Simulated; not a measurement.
# TiCr2Se4: which magnetic order is lowest

A self-consistent run ends on one state, which hangs on the start. Several orders of TiCr2Se4 are therefore started and their energies compared.

Calculated with an electronic-structure code; PBEsol with U = 3.5 eV on Cr d and U = 3 eV on Ti d; plane-wave spin-polarised DFT, collinear, default PAW files, self-consistent single point.

**1. The starting structure**

Symmetry: C2/m, No. 12, monoclinic system. The conventional cell has a = 13.478 Å, b = 3.643 Å, c = 6.523 Å, α = 90.00°, β = 118.34°, γ = 90.00°. Nearest to Ti lie 6 Se at 2.58 to 2.63 Å. Nearest to Cr lie 6 Se at 2.51 to 2.64 Å. Se has 3 Cr at 2.51 to 2.55 Å and 1 Ti at 2.58 Å nearest. Nearest to Se lie 3 Cr at 2.62 to 2.64 Å and 2 Ti at 2.63 Å. Farther neighbours and most contacts between anions are not listed.

**2. Run 1 (ferro +++)**

The density is converged from the given moments; the state reached depends on that start.

All moments start parallel, the simplest order.

Contents of input.yaml:

```yaml
crystal:
  lattice:
    - [6.738974, -1.821507, 0.0]
    - [6.738974, 1.821507, 0.0]
    - [-3.096401, 0.0, 5.74115]
  atoms:
    - { symbol: Ti, position: [0.0, 0.0, 0.0], spin: 1.0 }
    - { symbol: Cr, position: [0.261044, 0.261044, 0.27881], spin: 3.0 }
    - { symbol: Cr, position: [0.738956, 0.738956, 0.72119], spin: 3.0 }
    - { symbol: Se, position: [0.124169, 0.124169, 0.446899] }
    - { symbol: Se, position: [0.875831, 0.875831, 0.553101] }
    - { symbol: Se, position: [0.365864, 0.365864, 0.027268] }
    - { symbol: Se, position: [0.634136, 0.634136, 0.972732] }
magnetization:
  spin_polarized: true
kpoints:
  mp_grid: { grid: [8, 8, 6] }
hamiltonian:
  xc: pbesol
  hubbard:
    sites:
      - { species: Cr, l: d, u_eff: 3.5 }
      - { species: Ti, l: d, u_eff: 3.0 }
    projectors: ortho-atomic
scf:
  occupations: { method: fermi_dirac, width: 0.05 }
checkpoint:
  write: ground.run
  compress: false
  write_wavefunctions: false
  write_every: 100000
```

On the command line:

```sh
$ dft run input.yaml --threads 4 --pin off --max-ram 8192MiB --backend cpu --events-out ev --progress --plain --runs-dir out
```

Numbers of over 12 decimals in the logs are rounded to 6 here.

The program printed:

```text
Engine: dft, aarch64-unknown-linux-gnu
Pseudopotentials: kind: paw
Pseudopotential: Ti, paw, valence charge 12, recommended cutoff 420 eV (normal), Ti.paw
Pseudopotential: Cr, paw, valence charge 14, recommended cutoff 420 eV (normal), Cr.paw
Pseudopotential: Se, paw, valence charge 16, recommended cutoff 420 eV (normal), Se.paw
Functional definition: PBEsol
  exchange = pbesol_x
  correlation = pbesol_c
Crystal: 7 atoms, lattice volume = 140.946 Å³
Basis set: ecut = 420 eV, 2747 PW (Γ)
Bands: 67, of which v1, the nominal top of the filled ones, is band 52 counted from 1 (51 counted from 0)
Symmetry: 4 space group operations
Space group: C2/m (ITA 12), of the structure as read, at distance tolerance 5.2e-5 Å
Magnetic group: BNS 12.58 (UNI 65), of the structure as read, at distance tolerance 5.2e-5 Å
k-points: 114 of 384
Non-local potential: Ti, projectors of the file, l = 0: 3, l = 1: 2, l = 2: 3, l = 3: 1
Non-local potential: Cr, projectors of the file, l = 0: 3, l = 1: 2, l = 2: 3, l = 3: 1
Non-local potential: Se, projectors of the file, l = 0: 2, l = 1: 2, l = 2: 3, l = 3: 1
PAW form: soft (Blöchl's): semilocal exchange-correlation on the pseudo side does not see the compensation charge
PAW frozen core: Ti, regenerated for the run's functional, and the local potential with it (the file was generated under x = pbe(κ = 0.804, μ = 0.219515), c = pbe(β = 0.066725))
PAW frozen core: Cr, regenerated for the run's functional, and the local potential with it (the file was generated under x = pbe(κ = 0.804, μ = 0.219515), c = pbe(β = 0.066725))
PAW frozen core: Se, regenerated for the run's functional, and the local potential with it (the file was generated under x = pbe(κ = 0.804, μ = 0.219515), c = pbe(β = 0.066725))
PAW one-centre angular grid: Ti, 590 points (default); XC on 64 Gauss nodes
PAW one-centre angular grid: Cr, 590 points (default); XC on 64 Gauss nodes
PAW one-centre angular grid: Se, 590 points (default); XC on 64 Gauss nodes
Initial density: superposition of atomic densities (chi_scale 0.1, normalization cell, long waves kept (reshape's long-wave potential 0.03 eV rms))
Starting moments: Σ|m| = 7 μB on 3 of 7 sites
Initial wavefunctions: pseudopotential atomic-orbital guess
Functional: x = pbesol(κ = 0.804, μ = 0.123457), c = pbesol(β = 0.046)
SCF iter   1: F=—  HF=-30868.129256 eV  |F-HF|=—  |Δ(HF+E_count)|=         —  Δρ=6.34e-2 (↑6.34e-2 ↓3.12e-2)  dr2=2.06e1  dr2_m=1.00e0  M=8.054 μB ∫|m|=10.131 μB  β_m=1.00  ethr=3.10e-3  ⟨swp⟩=6.0  Hψ=50419  notcnv=0  defer=9
preconditioner: auto → Kerker (q_TF=auto, 2.594 Å⁻¹)  [metal: Δε(μ)=0.018 eV  Ē_g=7.827 eV  σ=0.050 eV  W_gap=0.09  n_scr=38 (ndim 8)  ℏωp=19.8 eV  f_vac=0.020  D(μ)=3.95/eV (n_scr^D=34)]
spin=Collinear: Kerker preconditioning applied to the charge; magnetization (m = ρ↑ − ρ↓) channel mixes plain (no charge-response kernel on spin).
SCF iter   2: F=—  HF=-30867.378293 eV  |F-HF|=—  |Δ(HF+E_count)|=   7.51e-1  Δρ=2.05e-2 (↑2.05e-2 ↓1.54e-2)  dr2=2.78e0  dr2_m=1.07e-1  M=8.000 μB ∫|m|=10.318 μB  β_m=0.30  ethr=3.10e-3  ⟨swp⟩=3.0  Hψ=28720  notcnv=0  defer=1121
SCF iter   3: F=—  HF=-30867.521466 eV  |F-HF|=—  |Δ(HF+E_count)|=   1.43e-1  Δρ=1.44e-2 (↑1.44e-2 ↓1.14e-2)  dr2=1.58e0  dr2_m=3.81e-2  M=8.000 μB ∫|m|=10.303 μB  β_m=0.30  ethr=2.68e-3  ⟨swp⟩=2.2  Hψ=16725  notcnv=0  defer=1119
SCF iter   4: F=—  HF=-30867.522402 eV  |F-HF|=—  |Δ(HF+E_count)|=   9.36e-4  Δρ=1.02e-2 (↑1.02e-2 ↓6.08e-3)  dr2=4.37e-1  dr2_m=3.99e-2  M=8.000 μB ∫|m|=10.221 μB  β_m=0.30  ethr=1.52e-3  ⟨swp⟩=2.5  Hψ=17867  notcnv=0  defer=1122
SCF iter   5: F=—  HF=-30867.583364 eV  |F-HF|=—  |Δ(HF+E_count)|=   6.10e-2  Δρ=5.97e-3 (↑5.97e-3 ↓4.51e-3)  dr2=1.17e-1  dr2_m=2.35e-2  M=8.000 μB ∫|m|=10.211 μB  β_m=0.30  ethr=4.20e-4  ⟨swp⟩=2.8  Hψ=24176  notcnv=0  defer=1114
SCF iter   6: F=—  HF=-30867.677619 eV  |F-HF|=—  |Δ(HF+E_count)|=   9.43e-2  Δρ=7.60e-3 (↑7.60e-3 ↓4.32e-3)  dr2=2.98e-1  dr2_m=1.28e-2  M=8.000 μB ∫|m|=10.352 μB  β_m=1.00  ethr=1.13e-4  ⟨swp⟩=2.4  Hψ=22307  notcnv=0  defer=1156
SCF iter   7: F=—  HF=-30867.728820 eV  |F-HF|=—  |Δ(HF+E_count)|=   5.12e-2  Δρ=3.14e-3 (↑3.07e-3 ↓3.14e-3)  dr2=9.22e-2  dr2_m=9.58e-4  M=8.000 μB ∫|m|=10.385 μB  β_m=0.30  ethr=1.13e-4  ⟨swp⟩=2.4  Hψ=23778  notcnv=0  defer=1226
SCF iter   8: F=—  HF=-30867.754516 eV  |F-HF|=—  |Δ(HF+E_count)|=   2.57e-2  Δρ=4.95e-3 (↑4.95e-3 ↓1.01e-3)  dr2=3.88e-2  dr2_m=9.87e-3  M=8.000 μB ∫|m|=10.312 μB  β_m=0.30  ethr=8.86e-5  ⟨swp⟩=2.5  Hψ=22768  notcnv=0  defer=1248
SCF iter   9: F=—  HF=-30867.769514 eV  |F-HF|=—  |Δ(HF+E_count)|=   1.50e-2  Δρ=2.05e-3 (↑2.05e-3 ↓8.30e-4)  dr2=6.44e-3  dr2_m=2.11e-3  M=8.000 μB ∫|m|=10.297 μB  β_m=0.30  ethr=3.73e-5  ⟨swp⟩=2.1  Hψ=21867  notcnv=0  defer=1251
SCF iter  10: F=—  HF=-30867.782202 eV  |F-HF|=—  |Δ(HF+E_count)|=   1.27e-2  Δρ=1.24e-3 (↑1.24e-3 ↓7.79e-4)  dr2=4.01e-3  dr2_m=6.49e-4  M=8.000 μB ∫|m|=10.303 μB  β_m=0.30  ethr=6.20e-6  ⟨swp⟩=2.0  Hψ=24641  notcnv=0  defer=1251
[...]
spin-set hold released at iteration 10 (site moments contracting): the magnetisation degrees of freedom join the quasi-Newton model from the next iteration; the mixer history was flushed
[...]
SCF 1 converged in 21 iterations: F = -30867.804273 eV  dr2 = 8.34e-9
  greatest PAW one-centre occupation: 1.000 electrons in one spin orbital (limit 2), on the Cr atom at site 2 (counted from 0), in its partial waves of l = 0
Symmetry: 2 space group operations
k-points: 196 of 384
Initial density: read from a saved state, or passed on in memory by an earlier SCF of this step, an earlier step, the calling program or the single point that the run made first
Starting moments: Σ|m| = 7 μB on 3 of 7 sites; this step starts from the density that it was given
[...]
preconditioner: auto → Kerker (q_TF=auto, 2.594 Å⁻¹)  [metal: Δε(μ)=0.005 eV  Ē_g=8.841 eV  σ=0.050 eV  W_gap=0.03  n_scr=38 (ndim 8)  ℏωp=19.8 eV  f_vac=0.042  D(μ)=1.71/eV (n_scr^D=6)]
spin=Collinear: Kerker preconditioning applied to the charge; magnetization (m = ρ↑ − ρ↓) channel mixes plain (no charge-response kernel on spin).
[...]
SCF iter  14: F=—  HF=-30867.704853 eV  |F-HF|=—  |Δ(HF+E_count)|=   2.02e-3  Δρ=1.84e-3 (↑1.84e-3 ↓4.88e-4)  dr2=3.88e-3  dr2_m=1.11e-3  M=8.000 μB ∫|m|=10.054 μB  β_m=0.20  ethr=3.37e-9  ⟨swp⟩=1.0  Hψ=101820  notcnv=0
SCF iter  15: F=—  HF=-30867.739072 eV  |F-HF|=—  |Δ(HF+E_count)|=   3.42e-2  Δρ=1.80e-3 (↑1.80e-3 ↓4.22e-4)  dr2=3.48e-3  dr2_m=1.11e-3  M=8.000 μB ∫|m|=10.123 μB  β_m=0.20  ethr=3.37e-9  ⟨swp⟩=1.1  Hψ=102222  notcnv=0
SCF iter  16: F=—  HF=-30867.759610 eV  |F-HF|=—  |Δ(HF+E_count)|=   2.05e-2  Δρ=2.07e-3 (↑2.07e-3 ↓2.60e-4)  dr2=6.68e-3  dr2_m=1.34e-3  M=8.000 μB ∫|m|=10.178 μB  β_m=0.73  ethr=3.37e-9  ⟨swp⟩=1.0  Hψ=100434  notcnv=0
SCF iter  17: F=—  HF=-30867.788967 eV  |F-HF|=—  |Δ(HF+E_count)|=   2.94e-2  Δρ=1.46e-3 (↑1.46e-3 ↓3.02e-4)  dr2=1.71e-3  dr2_m=7.28e-4  M=8.000 μB ∫|m|=10.263 μB  β_m=0.87  ethr=3.37e-9  ⟨swp⟩=1.0  Hψ=114638  notcnv=0
SCF iter  18: F=—  HF=-30867.795167 eV  |F-HF|=—  |Δ(HF+E_count)|=   6.20e-3  Δρ=9.49e-4 (↑9.49e-4 ↓1.31e-4)  dr2=5.98e-4  dr2_m=2.78e-4  M=8.000 μB ∫|m|=10.245 μB  β_m=0.93  ethr=3.37e-9  ⟨swp⟩=1.0  Hψ=97142  notcnv=0
SCF iter  19: F=—  HF=-30867.802503 eV  |F-HF|=—  |Δ(HF+E_count)|=   7.34e-3  Δρ=7.61e-4 (↑7.61e-4 ↓1.06e-4)  dr2=9.13e-4  dr2_m=1.78e-4  M=8.000 μB ∫|m|=10.247 μB  β_m=0.97  ethr=3.37e-9  ⟨swp⟩=1.1  Hψ=104111  notcnv=0
iter 1 solved again at ethr=1.35e-11 eV; its pass at ethr=9.62e-7 eV (dr2=1.40e-8 eV) is discarded
SCF iter   1: F=—  HF=-30867.804273 eV  |F-HF|=—  |Δ(HF+E_count)|=         —  Δρ=1.75e-6 (↑1.75e-6 ↓5.55e-7)  dr2=8.36e-9  dr2_m=7.00e-10  M=8.000 μB ∫|m|=10.247 μB  ethr=1.35e-11  ⟨swp⟩=1.0  Hψ=236611  notcnv=0
preconditioner: auto → Kerker (q_TF=auto, 2.594 Å⁻¹)  [metal: Δε(μ)=0.009 eV  Ē_g=8.814 eV  σ=0.050 eV  W_gap=0.05  n_scr=38 (ndim 8)  ℏωp=19.8 eV  f_vac=0.042  D(μ)=0.72/eV (n_scr^D=0)]
spin=Collinear: Kerker preconditioning applied to the charge; magnetization (m = ρ↑ − ρ↓) channel mixes plain (no charge-response kernel on spin).
SCF iter   2: F=—  HF=-30867.804273 eV  |F-HF|=—  |Δ(HF+E_count)|=   3.63e-8  Δρ=9.72e-6 (↑9.72e-6 ↓2.08e-6)  dr2=3.44e-7  dr2_m=2.01e-8  M=8.000 μB ∫|m|=10.247 μB  β_m=0.30  ethr=8.04e-12  ⟨swp⟩=1.0  Hψ=92952  notcnv=0
SCF iter   3: F=-30867.804273 eV  HF=-30867.804273 eV  |F-HF|=2.35e-8  |Δ(HF+E_count)|=   3.23e-8  Δρ=1.14e-6 (↑1.14e-6 ↓8.53e-7)  dr2=2.56e-8  dr2_m=9.40e-11  M=8.000 μB ∫|m|=10.247 μB  ethr=8.04e-12  ⟨swp⟩=1.0  Hψ=72301  notcnv=0
SCF 2 converged in 3 iterations: F = -30867.804273 eV  dr2 = 2.56e-8
SCF converged after 21 iterations
an eigenvalue changed by more than its tolerance at an iteration that met the thresholds in force, so the SCF went on 1 time: the last check found none over its tolerance
Magnetization: 8.0000 μB (56.0000 up, 48.0000 down)
Absolute magnetization: 10.1836 μB (∫|ρ↑−ρ↓|, with the PAW one-centre terms)
Spin contamination: 0.6128 ħ² per cell (⟨S²⟩ above its minimum at these occupations)
Per-site moments (μB) at R_I (Å): [(1.160761, 1.065085), (3.350892, 1.034101), (3.350892, 1.034101), (-0.252751, 1.034101), (-0.252751, 1.034101), (-0.176412, 1.082669), (-0.176412, 1.082669)]
Free energy (F): -30867.804273 eV
Harris-Foulkes:  -30867.804273 eV  (|F-HF|=5.52e-9)
Internal energy: -30867.798049 eV  (E = F + TS)
E sigma→0 (E₀):  -30867.801161 eV
Entropy (-TS):   -0.006224 eV (-0.889 meV/atom)
Fermi energy:    10.626430 eV
--- Per-component energies (eV) ---
  E_band       = -2106.178676
  E_kinetic    = 1433.615259
  E_local      = -13869.541433  (includes V_loc(G=0)·N_el)
  E_nonlocal   = -2189.416604
  E_hartree    = 6591.864555
  E_xc         = -786.255797
  E_vxc        = -867.661100  (∫ρ·V_xc dr)
  E_hubbard    = 5.294830  (on-site DFT+U / exact-exchange correction)
  E_vhub       = -10.326536  (the Hubbard potential's part of the band-sum identity)
  E_paw        = -10836.222361  (= ΣΔE_a)
  E_vpaw       = 213.422060  (= ΣTr[D̂ρ^β])
  E_aug_tail   = -0.001514  (compensation charges beyond the density's cutoff)
  E_ewald      = -11221.628168
  E_core_change = 4.493185  (= ΣΔE_core)
  E_smearing   = -0.006224  (= −TS)
  E_closure    = -0.000000  (closes the sum)
  Σ components = -30867.804273   (vs F -30867.804273, Δ=0.00e0)
Occupation matrices written to <dir>
```

The job ended after 5.7 min (4 threads of Arm Neoverse V1, shared host; peak memory 2.9 GiB; 23 min of CPU time).

The column dr2 measures how far the density is from self-consistency, as an energy; F and HF (Harris–Foulkes) agree once it is small.

Site moment by atom:

| atom | site moment (μB) |
| --- | --- |
| Ti1 | 1.16 |
| Cr2 | 3.35 |
| Cr3 | 3.35 |
| Se4 | -0.25 |
| Se5 | -0.25 |
| Se6 | -0.18 |
| Se7 | -0.18 |

The run ends ferromagnetic, with moments up to 3.35 μB.

**3. Order 2, typed as ferri +−−**

Opposed moments come next; the k mesh has the same density, so that energies compare.

The shells start from the occupation matrices of the lowest run so far, in the hope that the orders share one orbital state.

Contents of input.yaml:

```yaml
crystal:
  lattice:
    - [6.738974, -1.821507, 0.0]
    - [6.738974, 1.821507, 0.0]
    - [-3.096401, 0.0, 5.74115]
  atoms:
    - { symbol: Ti, position: [0.0, 0.0, 0.0], spin: 1.0 }
    - { symbol: Cr, position: [0.261044, 0.261044, 0.27881], spin: -3.0 }
    - { symbol: Cr, position: [0.738956, 0.738956, 0.72119], spin: -3.0 }
    - { symbol: Se, position: [0.124169, 0.124169, 0.446899] }
    - { symbol: Se, position: [0.875831, 0.875831, 0.553101] }
    - { symbol: Se, position: [0.365864, 0.365864, 0.027268] }
    - { symbol: Se, position: [0.634136, 0.634136, 0.972732] }
magnetization:
  spin_polarized: true
kpoints:
  mp_grid: { grid: [8, 8, 6] }
hamiltonian:
  xc: pbesol
  hubbard:
    occupation_matrices:
      a0_more:
        matrix:
          - [0.265, -0.0849, 0.0, -0.0627, 0.0]
          - [-0.0849, 0.406, 0.0, 0.1917, 0.0]
          - [0.0, 0.0, 0.8729, 0.0, -0.0791]
          - [-0.0627, 0.1917, 0.0, 0.3161, 0.0]
          - [0.0, 0.0, -0.0791, 0.0, 0.2966]
      a0_less:
        matrix:
          - [0.2051, -0.0196, 0.0, -0.0043, 0.0]
          - [-0.0196, 0.079, 0.0, -0.0182, 0.0]
          - [0.0, 0.0, 0.0522, 0.0, 0.0126]
          - [-0.0043, -0.0182, 0.0, 0.0692, 0.0]
          - [0.0, 0.0, 0.0126, 0.0, 0.2088]
      a1_more:
        matrix:
          - [0.9693, 0.0462, 0.0, 0.0497, 0.0]
          - [0.0462, 0.8507, 0.0, -0.1303, 0.0]
          - [0.0, 0.0, 0.7017, 0.0, 0.1389]
          - [0.0497, -0.1303, 0.0, 0.8438, 0.0]
          - [0.0, 0.0, 0.1389, 0.0, 0.9185]
      a1_less:
        matrix:
          - [0.0515, -0.0195, 0.0, -0.0203, 0.0]
          - [-0.0195, 0.1079, 0.0, 0.059, 0.0]
          - [0.0, 0.0, 0.1632, 0.0, -0.0535]
          - [-0.0203, 0.059, 0.0, 0.1128, 0.0]
          - [0.0, 0.0, -0.0535, 0.0, 0.0692]
      a2_more:
        matrix:
          - [0.9693, 0.0462, 0.0, 0.0497, 0.0]
          - [0.0462, 0.8507, 0.0, -0.1303, 0.0]
          - [0.0, 0.0, 0.7017, 0.0, 0.1389]
          - [0.0497, -0.1303, 0.0, 0.8438, 0.0]
          - [0.0, 0.0, 0.1389, 0.0, 0.9185]
      a2_less:
        matrix:
          - [0.0515, -0.0195, 0.0, -0.0203, 0.0]
          - [-0.0195, 0.1079, 0.0, 0.059, 0.0]
          - [0.0, 0.0, 0.1632, 0.0, -0.0535]
          - [-0.0203, 0.059, 0.0, 0.1128, 0.0]
          - [0.0, 0.0, -0.0535, 0.0, 0.0692]
    sites:
      - { site: 0, l: d, u_eff: 3.0, starting_ns: [{ spin: up, occupation_matrix: a0_more }, { spin: down, occupation_matrix: a0_less }] }
      - { site: 1, l: d, u_eff: 3.5, starting_ns: [{ spin: up, occupation_matrix: a1_less }, { spin: down, occupation_matrix: a1_more }] }
      - { site: 2, l: d, u_eff: 3.5, starting_ns: [{ spin: up, occupation_matrix: a2_less }, { spin: down, occupation_matrix: a2_more }] }
    projectors: ortho-atomic
scf:
  occupations: { method: fermi_dirac, width: 0.05 }
  lower_state_search: "off"
checkpoint:
  write: ground.run
  compress: false
  write_wavefunctions: false
  write_every: 100000
```

The program printed:

```text
[...]
Crystal: 7 atoms, lattice volume = 140.946 Å³
Basis set: ecut = 420 eV, 2747 PW (Γ)
Bands: 67, of which v1, the nominal top of the filled ones, is band 52 counted from 1 (51 counted from 0)
Symmetry: 4 space group operations
[...]
k-points: 114 of 384
[...]
Starting moments: Σ|m| = 7 μB on 3 of 7 sites
[...]
SCF iter   1: F=—  HF=-30869.066543 eV  |F-HF|=—  |Δ(HF+E_count)|=         —  Δρ=6.58e-2 (↑6.58e-2 ↓4.20e-2)  dr2=2.58e1  dr2_m=1.14e0  M=-4.368 μB ∫|m|=9.855 μB  β_m=1.00  ethr=3.10e-3  ⟨swp⟩=6.0  Hψ=50483  notcnv=0  defer=10
[...]
SCF iter  22: F=-30867.419088 eV  HF=-30867.419088 eV  |F-HF|=1.94e-8  |Δ(HF+E_count)|=   4.71e-8  Δρ=1.85e-6 (↑1.85e-6 ↓1.74e-6)  dr2=1.99e-8  dr2_m=1.20e-9  M=-5.773 μB ∫|m|=9.471 μB  ethr=9.62e-11  ⟨swp⟩=1.0  Hψ=41334  notcnv=0
SCF 1 converged in 22 iterations: F = -30867.419088 eV  dr2 = 1.99e-8
[...]
SCF converged after 22 iterations
Magnetization: -5.7732 μB (49.1134 up, 54.8866 down)
Absolute magnetization: 9.4265 μB (∫|ρ↑−ρ↓|, with the PAW one-centre terms)
[...]
Per-site moments (μB) at R_I (Å): [(0.778154, 1.065085), (-3.341528, 1.034101), (-3.341528, 1.034101), (0.216724, 1.034101), (0.216724, 1.034101), (0.100753, 1.082669), (0.100753, 1.082669)]
Free energy (F): -30867.419088 eV
[...]
Internal energy: -30867.404034 eV  (E = F + TS)
E sigma→0 (E₀):  -30867.411561 eV
Entropy (-TS):   -0.015054 eV (-2.151 meV/atom)
Fermi energy:    10.870650 eV
[...]
--- Specified on-site occupations, and those of the state reported ---
  electrons in the specified blocks: 12.3481 specified, 12.2799 found
  site 0 (l=d) ↑: largest change of an orbital's occupation 0.4445; electrons 2.1566 specified, 1.8230 found; spectral distance 0.3247
  site 0 (l=d) ↓: largest change of an orbital's occupation 0.1328; electrons 0.6143 specified, 0.8672 found; spectral distance 0.1287
[...]
Occupation matrices written to <dir>
```

Wall time 63 s (4 threads); peak memory 1.9 GiB.

Site moment by atom:

| atom | site moment (μB) |
| --- | --- |
| Ti1 | 0.78 |
| Cr2 | -3.34 |
| Cr3 | -3.34 |
| Se4 | 0.22 |
| Se5 | 0.22 |
| Se6 | 0.10 |
| Se7 | 0.10 |

The run ends ferrimagnetic, with moments up to 3.34 μB, 55.0 meV an atom above the first run in free energy.

(Part 1 of 2 ends here.)

[Logs and program files are shortened in this print: banners, set-up blocks, solver, clock and traceback lines can be left out without a mark of their own.]

[Logs are printed without paths, hosts, clocks, repeated set-up lines and the standing remarks that a program may print on its own settings, such as how far it seeks lower states.]

[Hosts, paths, dates, database ids (printed as entryN), source tags and the programs' standing remarks are cut or masked in the printed files.]

[Where a cell is said to come from a database of computed structures, the database is the Materials Project.]
